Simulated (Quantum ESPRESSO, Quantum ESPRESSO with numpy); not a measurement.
# LiBr: Seebeck coefficient, 600 K against p-type doping, fitted and tested on a withheld row

System: LiBr, 1 Li and 1 Br in the cell, space group Fm-3m. Cell as run: a = 3.890, b = 3.890, c = 3.890 Å, angles 60.0, 60.0, 60.0°, 2 atoms. From the study “LiBr: band edges, effective masses and transport”.

Method: DFT LDA, scalar-relativistic, plane waves, PseudoDojo norm-conserving pseudopotentials (Quantum ESPRESSO 7.5). Settings shared by all rows: cutoff 74 Ry. Semilocal functionals usually give gaps that are too small, and light masses that are too light along with them. Spin–orbit coupling is left out, which can shift and split bands of the heavier elements.

Mean of the diagonal.

The table, with one value held back:

```
p-type doping (cm⁻³)  Seebeck coefficient, 600 K (μV/K)
            1.000e17                             1019.6
            1.000e18                                  ?
            3.000e18                              726.5
            1.000e19                              622.8
            3.000e19                              528.2
            1.000e20                              424.8
            3.000e20                              331.1
            1.000e21                              230.9
```

**Question.** Choose a law, fit it, and give the withheld Seebeck coefficient, 600 K (p-type doping = 1.000e18 cm⁻³).

**Law.** For a non-degenerate semiconductor the Seebeck coefficient moves by (k/e) ln 10 = 198 μV/K for each decade of carriers, a straight line in log10 n. Only rows with |S| over 200 μV/K (a picked bound, near the onset of degeneracy) and past any maximum of |S| are used. In symbols, S = c0 + c1 log10 n, with Seebeck coefficient, 600 K in μV/K.

**Fit.** Least squares on 7 rows: the means are 19.3473 for log10 n and 554.843 for the value; the sums about the means are Sxx = 10.8383 and Sxy = -2140.4. So c1 = Sxy/Sxx = -197.484 and c0 = 554.843 − c1 × 19.3473 = 4375.62.

```
p-type doping (cm⁻³)  log10 n  computed      fit  computed − fit
            1.000e17       17    1019.6  1018.39            1.21
            3.000e18   18.477     726.5   726.71           -0.21
            1.000e19       19     622.8   623.42           -0.62
            3.000e19   19.477     528.2   529.22           -1.02
            1.000e20       20     424.8   425.94           -1.14
            3.000e20   20.477     331.1   331.74           -0.64
            1.000e21       21     230.9   228.46            2.44
```

The slope is -197 μV/K a decade, 100 % of the non-degenerate 198.

**Prediction.** At p-type doping = 1.000e18 cm⁻³, log10 n = 18, so the law predicts 820.91 μV/K. The computed value is 821.1 μV/K, 0.19 above the prediction (under 0.1 % of it). The row lies between fitted rows, so this is an interpolation. The miss is smaller than the rms residual of the fit, 1.23.

Measured cost of this study's runs, whether or not they are used above (Quantum ESPRESSO's pw.x, LDA, LiBr, 2 atoms, cutoff 74 Ry), all on 4 MPI ranks of Intel Xeon Platinum 8259CL at 2.50GHz (Skylake/Cascade Lake), shared host:

| run | k-mesh | dense mesh | runs | wall time |
| --- | --- | --- | --- | --- |
| SCF | 6×6×6 | – | 1 | 2.9 s |
| SCF | 8×8×8 | – | 1 | 5 s |
| states at fixed density | 20×20×20 | 20×20×20 | 1 | 35 s |
| bands at fixed density | – | – | 3 | 3.4 to 26 s each |

Each time is that of one step. Some steps read the files of earlier runs, which need not all be listed here.

[Launcher and loader lines and one remark on files are left out of these logs.]

[Logs are printed without paths, hosts, clocks, repeated set-up lines and the standing remarks that a program may print on its own settings, such as how far it seeks lower states.]

[Hosts, paths, dates, database ids (printed as entryN), source tags and the programs' standing remarks are cut or masked in the printed files.]
